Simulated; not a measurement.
# SrCd2P2 (P-3m1): Sr_Cd, q = −1

How does the lattice of SrCd2P2 (P-3m1) respond to Sr_Cd at charge −1, and which states lie at the filling edge? The model is a cell of 40 host atoms with 1 Cd taken out and 1 Sr put in.

Main program and level: unnamed code; plane-wave PAW DFT, PBEsol and LDA; relaxation and single points of a defect supercell at fixed charge in a uniform background.

Most raw output is cut from this account.

### Step 1. The starting structure

The cell holds 40 atoms: 9 Sr, 15 Cd and 16 P. Cell: a = 8.618 Å, b = 8.618 Å, c = 14.368 Å, α = 90.0°, β = 90.0°, γ = 120.0°. It derives from SrCd2P2 (space group P-3m1). Nearest the centre at fractional (0.333, 0.667, 0.682): Sr18 at 0.00 Å, P10 at 2.62 Å, P40 at 2.62 Å, P20 at 2.62 Å, P19 at 2.75 Å, Cd7 at 3.16 Å, Cd37 at 3.16 Å, Cd17 at 3.16 Å. The cell carries charge −1.

As a file:

```xyz
40
Lattice="8.6185 0.0000 0.0000 -4.3092 7.4638 0.0000 0.0000 0.0000 14.3685" Properties=species:S:1:pos:R:3 pbc="T T T"
Sr    0.0000    0.0000    0.0000
Cd    0.0000    2.4879    4.5631
Cd    2.1546    1.2440    2.6212
P     2.1546    1.2440    5.3699
P     0.0000    2.4879    1.8143
Sr    0.0000    0.0000    7.1842
Cd    0.0000    2.4879   11.7473
Cd    2.1546    1.2440    9.8054
P     2.1546    1.2440   12.5542
P     0.0000    2.4879    8.9986
Sr   -2.1546    3.7319    0.0000
Cd   -2.1546    6.2199    4.5631
Cd    0.0000    4.9759    2.6212
P     0.0000    4.9759    5.3699
P    -2.1546    6.2199    1.8143
Sr   -2.1546    3.7319    7.1842
Cd   -2.1546    6.2199   11.7473
Sr    0.0000    4.9759    9.8054
P     0.0000    4.9759   12.5542
P    -2.1546    6.2199    8.9986
Sr    4.3092    0.0000    0.0000
Cd    4.3092    2.4879    4.5631
Cd    6.4639    1.2440    2.6212
P     6.4639    1.2440    5.3699
P     4.3092    2.4879    1.8143
Sr    4.3092    0.0000    7.1842
Cd    4.3092    2.4879   11.7473
Cd    6.4639    1.2440    9.8054
P     6.4639    1.2440   12.5542
P     4.3092    2.4879    8.9986
Sr    2.1546    3.7319    0.0000
Cd    2.1546    6.2199    4.5631
Cd    4.3092    4.9759    2.6212
P     4.3092    4.9759    5.3699
P     2.1546    6.2199    1.8143
Sr    2.1546    3.7319    7.1842
Cd    2.1546    6.2199   11.7473
Cd    4.3092    4.9759    9.8054
P     4.3092    4.9759   12.5542
P     2.1546    6.2199    8.9986
```

Known beforehand: the electronic dielectric constant, (12.07, 12.07, 10.95), and the static one, (18.72, 18.72, 23.61), computed on the host (DFPT, PBEsol).

The cell's shortest repeat is 8.6 Å.

Spin is on, and the cell's moment is fixed at 1 μB.

### Step 2. Relaxation, PBEsol

Random displacements of about 0.05 Å break the site symmetry at the start, so that the relaxation can reach a distorted minimum if there is one. Forces are taken at one point at (¼, ¼, ¼). The cell holds 1 electron more than the neutral one, with a uniform background that keeps it neutral on the whole. The electron count is odd, so at least one spin is unpaired; this run locks the moment at 1 μB.

File qm1_M1.relax/input.yaml:

```yaml
crystal:
  lattice:
    - [4.30924415, 0.0, 0.0]
    - [-2.15462207, 3.7319149, 0.0]
    - [0.0, 0.0, 7.18424643]
  atoms:
    - { symbol: Sr, position: [0.0, 0.0, 0.0] }
    - { symbol: Cd, position: [0.33333333, 0.66666667, 0.63515045] }
    - { symbol: Cd, position: [0.66666667, 0.33333333, 0.36484955] }
    - { symbol: P, position: [0.66666667, 0.33333333, 0.74745951] }
    - { symbol: P, position: [0.33333333, 0.66666667, 0.25254049] }
  supercell: [2, 2, 2]
  defects: [{ substitution: { at: 17, symbol: Sr } }]
total_charge: -1
basis:
  ecutwfc: 420
  xc_grid: 2
hamiltonian:
  xc: pbesol
kpoints:
  mp_grid: { grid: [1, 1, 1], shift: [0.25, 0.25, 0.25] }
magnetization:
  spin_polarized: true
  initial_magnetization: 1
  spin_locking: { lock_magnetization: hard }
scf:
  occupations: { method: fixed }
  max_iter: 60
output:
  forces: true
  charged_corrections:
    epsilon: [12.07, 12.07, 10.95]
    static_epsilon: [18.72, 18.72, 23.61]
relax:
  f_tol: 0.01
  max_steps: 80
  random_displacement: { amplitude: 0.05, seed: 9792 }
checkpoint:
  write: "../qm1_M1.relax.run"
  compress: false
  write_wavefunctions: true
  write_every: 100000
```

Run with:

```bash
$ dft run input.yaml --threads 4 --pin off --max-ram 6594MiB --backend cpu --events-out ev --progress --plain --runs-dir out
```

Wall time 3.1 min (4 threads of Intel Xeon Platinum 8488C (Sapphire Rapids), shared host); peak memory 3 GiB; 12 min of CPU time.

Relaxation path:

| step | energy less that of the first step (eV) | largest force component (eV/Å) |
| --- | --- | --- |
| 1 | 0.0000 | 1.9460 |
| 2 | -0.8284 | 0.5082 |
| 3 | -0.8447 | 0.3881 |
| 4 | -0.9610 | 0.1021 |
| 5 | -0.9706 | 0.1323 |
| 6 | -0.9823 | 0.2535 |
| 7 | -1.0079 | 0.1386 |
| 8 | -1.0584 | 0.1609 |
| 9 | -1.0787 | 0.0621 |
| 10 | -1.0814 | 0.0247 |
| 11 | -1.0840 | 0.0327 |
| 12 | -1.0851 | 0.0504 |
| 13 | -1.0872 | 0.0155 |
| 14 | -1.0879 | 0.0089 |
| 15 | -1.0880 | 0.0144 |
| 16 | -1.0881 | 0.0061 |

The atoms that moved most (Å, from the sites as typed, ahead of the random displacement, the mean shift of all atoms taken out):

```
atom      dx      dy      dz  length
 P20  -0.070   0.140  -0.550   0.572
Cd38   0.297   0.104  -0.037   0.316
Sr18  -0.225   0.158   0.129   0.303
Cd17  -0.168  -0.034   0.195   0.259
 P39  -0.055  -0.066   0.178   0.198
 P19   0.012  -0.050   0.181   0.188
 Cd8   0.038  -0.165  -0.051   0.176
 P40   0.145  -0.036   0.073   0.167
```

The relaxed structure:

```xyz
40
Lattice="8.6185 0.0000 0.0000 -4.3092 7.4638 0.0000 0.0000 0.0000 14.3685" Properties=species:S:1:pos:R:3 pbc="T T T"
Sr   -0.0254   -0.0127    0.0390
Cd    0.0081    2.5307    4.5692
Cd    2.1541    1.2179    2.6082
P     2.1603    1.2746    5.3169
P    -0.0268    2.4809    1.8599
Sr   -0.1006    0.0738    7.1284
Cd    0.0205    2.4599   11.7938
Cd    2.1889    1.0812    9.7571
P     2.1805    1.2132   12.5377
P     0.0554    2.4384    9.0243
Sr   -2.1694    3.6993    0.0479
Cd   -2.1776    6.2515    4.6513
Cd   -0.0172    4.9690    2.6072
P     0.0247    4.9937    5.3348
P    -2.1791    6.2162    1.8674
Sr   -2.1699    3.7225    7.0933
Cd   -2.3260    6.1879   11.9449
Sr   -0.2283    5.1355    9.9371
P     0.0091    4.9279   12.7385
P    -2.2281    6.3617    8.4512
Sr    4.2987   -0.0180    0.0092
Cd    4.2726    2.5246    4.5382
Cd    6.4572    1.2164    2.5757
P     6.4621    1.2774    5.2736
P     4.2864    2.4709    1.8323
Sr    4.3657    0.0774    7.0913
Cd    4.3030    2.5227   11.7606
Cd    6.4945    1.2243    9.7611
P     6.4747    1.2198   12.5466
P     4.3176    2.5272    9.0602
Sr    2.1265    3.6926    0.0736
Cd    2.1443    6.2326    4.5587
Cd    4.3137    4.9580    2.5823
P     4.3002    4.9832    5.3107
P     2.1242    6.2047    1.8510
Sr    2.1956    3.7294    7.2214
Cd    2.1918    6.1768   11.8159
Cd    4.6026    5.0813    9.7716
P     4.2513    4.9113   12.7352
P     2.2967    6.1855    9.0742
```

The largest force component ends at 0.0061 eV/Å, within the tolerance of 0.01 eV/Å. The energy fell by 1.09 eV, counted from the randomly displaced start.

Neighbours of Sr18 at the end:

| atom | distance (Å) |
| --- | --- |
| P20 | 2.777 |
| P19 | 2.819 |
| P10 | 2.861 |
| P40 | 2.868 |
| Cd17 | 3.088 |
| Cd37 | 3.236 |
| Cd7 | 3.266 |
| Sr16 | 3.722 |
| Sr26 | 3.737 |

### Step 3. Single point

The relaxed structure is kept and the sampling changed to a 2×2×2 shifted mesh. This run also reports how far each state near the gap is spread, and the spin density at the nuclei.

The sampling is now a 2×2×2 shifted mesh.

File qm1_M1.point/input.yaml:

```yaml
crystal:
  checkpoint: "../qm1_M1.relax.run"
  host: checkpoint
total_charge: -1
basis:
  ecutwfc: 420
  xc_grid: 2
hamiltonian:
  xc: pbesol
kpoints:
  mp_grid: { grid: [2, 2, 2], shift: [0.5, 0.5, 0.5] }
magnetization:
  spin_polarized: true
  initial_magnetization: 1
  spin_locking: { lock_magnetization: hard }
scf:
  occupations: { method: fermi_dirac, width: 0.01 }
  max_iter: 60
output:
  forces: true
  eigenvalues: true
  charged_corrections:
    epsilon: [12.07, 12.07, 10.95]
    static_epsilon: [18.72, 18.72, 23.61]
    defect_position: [0.333333, 0.666667, 0.682564]
  eigenstates: { localisation: true }
  populations: true
  efg: {}
  band_densities: [{ bands: [v1, v1] }, { bands: [c1, c1] }]
  write_density: true
  write_potential: true
  volumetric_format: npy
  elf: true
checkpoint:
  read: "../qm1_M1.relax.run"
  write: "../qm1_M1.point.run"
  compress: false
  write_wavefunctions: false
  write_every: 100000
```

It took 2 min on 4 threads; peak memory 5 GiB; 7.6 min of CPU time.

Under PBEsol at a 2×2×2 shifted mesh the largest force component on this structure is 0.34 eV/Å, so it isn't at rest in these settings.

States next to the filling edge at the first k-point, on the run's own zero (eigenstates.tsv). The participation number counts the atoms that a state is spread over, of 40; bands count from 0.

| spin | band | energy (eV) | occupation | participation | largest share on | share |
| --- | --- | --- | --- | --- | --- | --- |
| down | 229 | 8.802 | 1.00 | 22.0 | P25 | 0.11 |
| down | 230 | 8.854 | 1.00 | 23.5 | P10 | 0.10 |
| down | 231 | 8.905 | 1.00 | 21.2 | P40 | 0.09 |
| down | 232 | 8.972 | 1.00 | 22.6 | P10 | 0.13 |
| down | 233 | 9.054 | 1.00 | 15.4 | P20 | 0.18 |
| down | 234 | 9.371 | 1.00 | 22.8 | P20 | 0.12 |
| down | 235 | 11.122 | 0.00 | 12.0 | Cd17 | 0.19 |
| down | 236 | 11.575 | 0.00 | 28.4 | Sr16 | 0.08 |
| down | 237 | 11.710 | 0.00 | 32.9 | Sr36 | 0.06 |
| down | 238 | 11.771 | 0.00 | 34.4 | Sr1 | 0.05 |
| down | 239 | 11.827 | 0.00 | 33.2 | Sr1 | 0.06 |
| up | 230 | 8.839 | 1.00 | 23.2 | P10 | 0.10 |
| up | 231 | 8.879 | 1.00 | 21.6 | P40 | 0.09 |
| up | 232 | 8.953 | 1.00 | 23.2 | P10 | 0.12 |
| up | 233 | 9.034 | 1.00 | 15.6 | P20 | 0.18 |
| up | 234 | 9.351 | 1.00 | 23.7 | P20 | 0.10 |
| up | 235 | 10.919 | 0.91 | 11.1 | Cd17 | 0.20 |
| up | 236 | 11.542 | 0.00 | 28.1 | Sr16 | 0.08 |
| up | 237 | 11.682 | 0.00 | 33.3 | Sr26 | 0.05 |
| up | 238 | 11.743 | 0.00 | 34.2 | Sr1 | 0.05 |
| up | 239 | 11.798 | 0.00 | 32.9 | Sr1 | 0.06 |
| up | 240 | 11.864 | 0.00 | 35.1 | Cd37 | 0.05 |

Valence electrons by atom (Löwdin), nearest atoms first, with the excess over far atoms of the same element, which can also hold differences between inequivalent host sites (the log counts sites from 0):

| atom | distance from the centre (Å) | electrons | excess |
| --- | --- | --- | --- |
| Sr18 | 0.31 | 8.532 | 0.061 |
| P10 | 2.66 | 6.592 | 0.053 |
| P40 | 2.70 | 6.585 | 0.046 |
| P19 | 2.93 | 6.563 | 0.025 |
| P20 | 2.95 | 6.577 | 0.038 |
| Cd7 | 3.21 | 18.850 | 0.019 |
| Cd37 | 3.21 | 18.850 | 0.018 |
| Cd17 | 3.38 | 18.985 | 0.154 |

The largest moments in the atoms' spheres: P20 0.06, Cd17 0.04, P39 0.04, Sr18 0.02, Sr31 0.02, Cd38 0.02 μB.

Contact couplings A = (2/3) μ0 ge μB gN μN ρs / (2S h), for each element's most abundant magnetic isotope:

```
atom  isotope  distance from the centre (Å)  contact spin density (e/Å³)  A (MHz)
Cd17    111Cd                          3.38                         8.44  -1190.5
Cd38    111Cd                          4.02                         2.32   -327.5
 P20      31P                          2.95                        0.563    151.2
 P39      31P                          5.16                        0.543    145.8
Cd32    111Cd                          5.81                        0.581    -82.0
 Cd2    111Cd                          5.78                        0.517    -73.0
Cd23    111Cd                          8.32                        0.403    -56.8
 P19      31P                          2.93                        0.209     56.2
  P9      31P                          5.07                        0.208     55.8
Cd13    111Cd                          7.17                        0.356    -50.3
```

Spin density in the ac plane at fractional y = 0.667, through the centre, with atoms of Cd and P and Sr within 0.45 Å of it.

Ten even steps from '0' (-0.06 × 1e-2 e/Å³) to '9' (2.37 × 1e-2 e/Å³), each cell a mean:
```
001110000011101135653100
000111200122100124661000
000001210111000000011441
012100023200000001467620
467631012210000000111002
899863012210000000001236
666532012100000000132224
111000102310000000002411
000001102321000000000110
000000000100000000000000
000000000000000000000000
001100000000000000000000
011110000000000000000000
000000000000000000000000
000000000000000000000000
000000000110000000000100
000000001110000000000100
000000000000000000000000
000000000000000000000000
000000001000000000001000
000000000000000000000000
000000000000000000000000
000000000000000001111110
000000000000000123332100
```
Columns run along a (8.6 Å), rows up along c (14.4 Å). Atoms in or near the plane, at fractional coordinates: Cd at (0.33, 0.18), P at (0.34, 0.37), Sr at (0.32, 0.69), P at (0.33, 0.89), Cd at (0.83, 0.18), P at (0.83, 0.37), Cd at (0.87, 0.68), P at (0.82, 0.89).

Electrostatic potential energy in the ac plane at fractional y = 0.667, through the centre, with atoms of Cd and P and Sr within 0.45 Å of it. With pseudopotentials it is smooth inside the atoms' cores, unlike the true potential.

Ten even steps from '0' (-50 eV) to '9' (13 eV), each cell a mean:
```
999999999999999999999999
999999743589999999744689
999998300069999998200179
999999732489999998632589
999999999999999999999999
999998878899999999998899
999986101489999999865568
999984000279999999754456
999998534789999999865568
999999999999999999998899
999999999999999999999999
998999999999988999999999
998999999999998999999999
999999876799999999877899
999998400169999998400279
999998510269999998400279
999999987899999999877899
999999988999999999988999
999998655679999998655679
999997543568999997543468
999998655679999998655679
999999998999999999988999
999999999999999999999999
998999999999998999999999
```
Columns run along a (8.6 Å; values clipped at the 3rd and 97th percentile), rows up along c (14.4 Å). Atoms in or near the plane, at fractional coordinates: Cd at (0.33, 0.18), P at (0.34, 0.37), Sr at (0.32, 0.69), P at (0.33, 0.89), Cd at (0.83, 0.18), P at (0.83, 0.37), Cd at (0.87, 0.68), P at (0.82, 0.89).

Valence density in the ac plane at fractional y = 0.667, through the centre, with atoms of Cd and P and Sr within 0.45 Å of it. It is the smooth field of the valence electrons, not physical close to the nuclei.

Ten steps, logarithmic in the rise over the least value, from '_' (0 e/Å³) to '@' (21 e/Å³), each cell a mean:
```
____________..........______________........____
__________..::::::::::..________....::::::::::..
..______..::::....::::....______..::::....::::..
............::::::::::............::::::::::::..
......____......::....____......................
__________..::::::..__________________..........
..______..--++++++==::______________::==**##++::
..______..==++++++==::______..____..--##@@@@%%==
....____..::--====::..__............::++####++::
........__________________........____..........
__......________________________________________
__....______________________..__________________
________________________________________________
__________..::::::::....__________..::::::::....
..______..::::::..::::....______..::::::..::::..
..........::::::::::::............::::::::::::..
____..____....::::::....__..........::::::::....
____________..::::....______________....::....__
__________..==####**--..__________..==**##++--..
..____....--##@@@@%%++....______..::**@@@@%%++::
..........::==**##++--............::==####**--..
........____........____........____..........__
________________________________________________
________________________________________________
```
Columns run along a (8.6 Å), rows up along c (14.4 Å). Atoms in or near the plane, at fractional coordinates: Cd at (0.33, 0.18), P at (0.34, 0.37), Sr at (0.32, 0.69), P at (0.33, 0.89), Cd at (0.83, 0.18), P at (0.83, 0.37), Cd at (0.87, 0.68), P at (0.82, 0.89).

### Step 4. Single point, LDA

LDA on the same structure is run to see how far the result rests on the functional, though not on the errors that semilocal functionals share; the sampling changes too, to one point at (¼, ¼, ¼), so differences hold both changes.

The sampling is now one point at (¼, ¼, ¼).

File qm1_M1.lda/input.yaml:

```yaml
crystal:
  checkpoint: "../qm1_M1.relax.run"
  host: checkpoint
total_charge: -1
basis:
  ecutwfc: 420
  xc_grid: 2
hamiltonian:
  xc: lda
kpoints:
  mp_grid: { grid: [1, 1, 1], shift: [0.25, 0.25, 0.25] }
magnetization:
  spin_polarized: true
  initial_magnetization: 1
  spin_locking: { lock_magnetization: hard }
scf:
  occupations: { method: fermi_dirac, width: 0.01 }
  max_iter: 60
output:
  forces: true
  eigenvalues: true
  charged_corrections:
    epsilon: [12.07, 12.07, 10.95]
    static_epsilon: [18.72, 18.72, 23.61]
    defect_position: [0.333333, 0.666667, 0.682564]
checkpoint:
  write: "../qm1_M1.lda.run"
  compress: false
  write_wavefunctions: false
  write_every: 100000
```

Wall time 23 s (4 threads); peak memory 2.7 GiB; 90 s of CPU time.

Under LDA at one point at (¼, ¼, ¼) the largest force component on this structure is 0.09 eV/Å. Filled and empty levels lie 0.18 eV apart, against 0.26 eV under PBEsol at the same k-points.

The largest moments in the atoms' spheres: P20 0.09, P39 0.07, Cd17 0.06, Cd38 0.03, Sr31 0.02, Sr18 0.02 μB.

From the caveats of place-levels on the PBEsol run of this state at a 2×2×2 shifted mesh, each cut to its opening words:

- charge −1 (1 μB): how wide its charge is, is not read beside other atoms or cores, and a band state would take no correction
- charge −1 (1 μB): a band-filling correction moves a carrier to the host's band edge, which changes its energy by -0.299 eV
- charge −1 (1 μB): the host's ions (past the first shell or, of a walk that freed a part, those that it held) aren't shown at rest: they stand up to 0.315 Å off their sites, 2.36 [...]
- charge −1 (1 μB): its sublattices stand up to 0.0274 Å off the host's, which by the two runs' forces adds about +0.03 eV to its energy against the host's, and moves the band [...]
- charge −1 (1 μB): its displacements don't fall off away from the defect: farther atoms stand 0.09 Å off the host's places
- charge −1 (1 μB): its moments are held at its close (magnetization.spin_locking), by a field of 0.005 eV a Bohr magneton, and its energy and levels are of the state that this [...]

### Step 5. Outcome

```json
{
 "charge": "−1",
 "total moment": "1.00 μB, locked in the input",
 "energy gained in the first finished relaxation of this state as set up": "1.09 eV, from the randomly displaced start",
 "largest displacement from the ideal sites (PBEsol)": "0.57 Å",
 "neighbours of Sr18 (PBEsol)": "P 2.78, P 2.82, P 2.86, P 2.87, Cd 3.09, Cd 3.24, Cd 3.27 Å",
 "move of Sr18 off its site": "0.30 Å",
 "states at the filling edge": "filled in part"
}
```

In words: At charge −1 the cell relaxes by 1.09 eV from its start (a figure that depends in part on that start) in its first finished relaxation; after the last one (PBEsol) atoms stand up to 0.57 Å from the ideal sites. place-levels (PBEsol) holds charge −1 at 1 μB, and puts (0/−1) at 1.17 eV (with band filling) above the valence top, with a gap of 0.79 eV. The energy fell by 1.088 eV from the randomly displaced start; against the sites as typed, P20 ends farthest off, by 0.57 Å, once the mean shift is taken out. Under PBEsol at a 2×2×2 shifted mesh the largest force component on this structure is 0.34 eV/Å, so it isn't at rest in these settings. Under PBEsol at a 2×2×2 shifted mesh, some levels at the filling edge are filled in part, under a smearing of 0.01 eV. Under PBEsol at a 2×2×2 shifted mesh, the place-levels run that reads this state adds a band-filling term of -0.30 eV, which it does where it finds carriers beyond a band edge of the host. Under PBEsol the spin or a carrier reads as spread out; as far as it is, those hyperfine couplings shrink as the cell grows and aren't those of a centre alone. Under LDA at one point at (¼, ¼, ¼), the place-levels run that reads this state adds a band-filling term of -0.52 eV, which it does where it finds carriers beyond a band edge of the host. Keep in mind: the images are only 8.6 Å apart; PBEsol makes the gap too small and tends to spread out bound carriers; spin–orbit coupling, which can matter with heavy atoms, is left out; force components of up to 0.34 eV/Å remain in a run at the final settings.

[Logs are printed without paths, hosts, clocks, repeated set-up lines and the standing remarks that a program may print on its own settings, such as how far it seeks lower states.]

[Hosts, paths, dates, database ids (printed as entryN), source tags and the programs' standing remarks are cut or masked in the printed files.]

[A defect's name tells the site on which it was built; relaxed atoms can leave that site.]

[For some hosts the program warned that the k-mesh of the response run may be too coarse for force constants and the static dielectric constant; such warnings are not shown here.]
